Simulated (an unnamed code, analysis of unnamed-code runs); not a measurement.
Computed results, one entry a study.

**SiO2 (P3_121):P_Si (−1), core-level shifts**

The cell holds 72 atoms: 23 Si, 48 O and 1 P. Its edges and angles: a = 10.042 Å, b = 10.042 Å, c = 11.019 Å, α = 90.0°, β = 90.0°, γ = 120.0°. It derives from SiO2 (space group P3_121). Nearest the centre at fractional (0.262, 0.262, 0.500): P10 at 0.02 Å, O14 at 1.56 Å, O9 at 1.56 Å, O4 at 1.58 Å, O16 at 1.58 Å, Si30 at 3.12 Å, Si38 at 3.12 Å, Si2 at 3.13 Å.

- method: plane-wave PAW DFT, PBE; single point of a charged defect supercell with a full core hole on one atom; PAW set soft_1 (and 1 further level or step)
- program: the unnamed code and analysis of the unnamed code runs 0.2.0
- settings of one run: cutoff 420 eV, 1×1×1 k-mesh, smearing width 0.01 eV, host energy dense -591.363 eV/atom, host miss at planned k 0.000591078 eV/atom, planned k 1x1x1 Gamma-centred, hole atom 44, distance 3.64 Å, PAW set soft 1, cell from the host's, relaxed in a run of its own
- cost: 7 runs, 1.8 min in all on 4 threads of Arm Neoverse V2, shared host (the runs of this entry)
- notes: The run is spin-polarised, with a total moment of 0.00 μB a cell (absolute 0.32). One k-point samples the zone, so gaps and level spacings can miss the band edges. What this leaves open: sampling at the zone centre alone can move energies of charged and open-shell states by tenths of an eV or more in cells of this size; PBE makes the gap too small and tends to spread out bound carriers.
- shift of O 1s on O14, 1.6 Å from the centre: +0.52 eV
- shift of O 1s on O45, 3.6 Å from the centre: +0.08 eV
- shift of O 1s on O15, 3.6 Å from the centre: +0.08 eV
- shift of Si 2p on Si30, 3.1 Å from the centre: +0.04 eV

The largest shift is +0.52 eV, on O14: a higher binding energy, as for an atom that has lost valence charge or screens less. Total-energy differences hold the final-state screening. The far atom is only some ångströms off, so it stands for the bulk roughly; holes see their images.

[Hosts, paths, dates, database ids (printed as entryN), source tags and the programs' standing remarks are cut or masked in the printed files.]
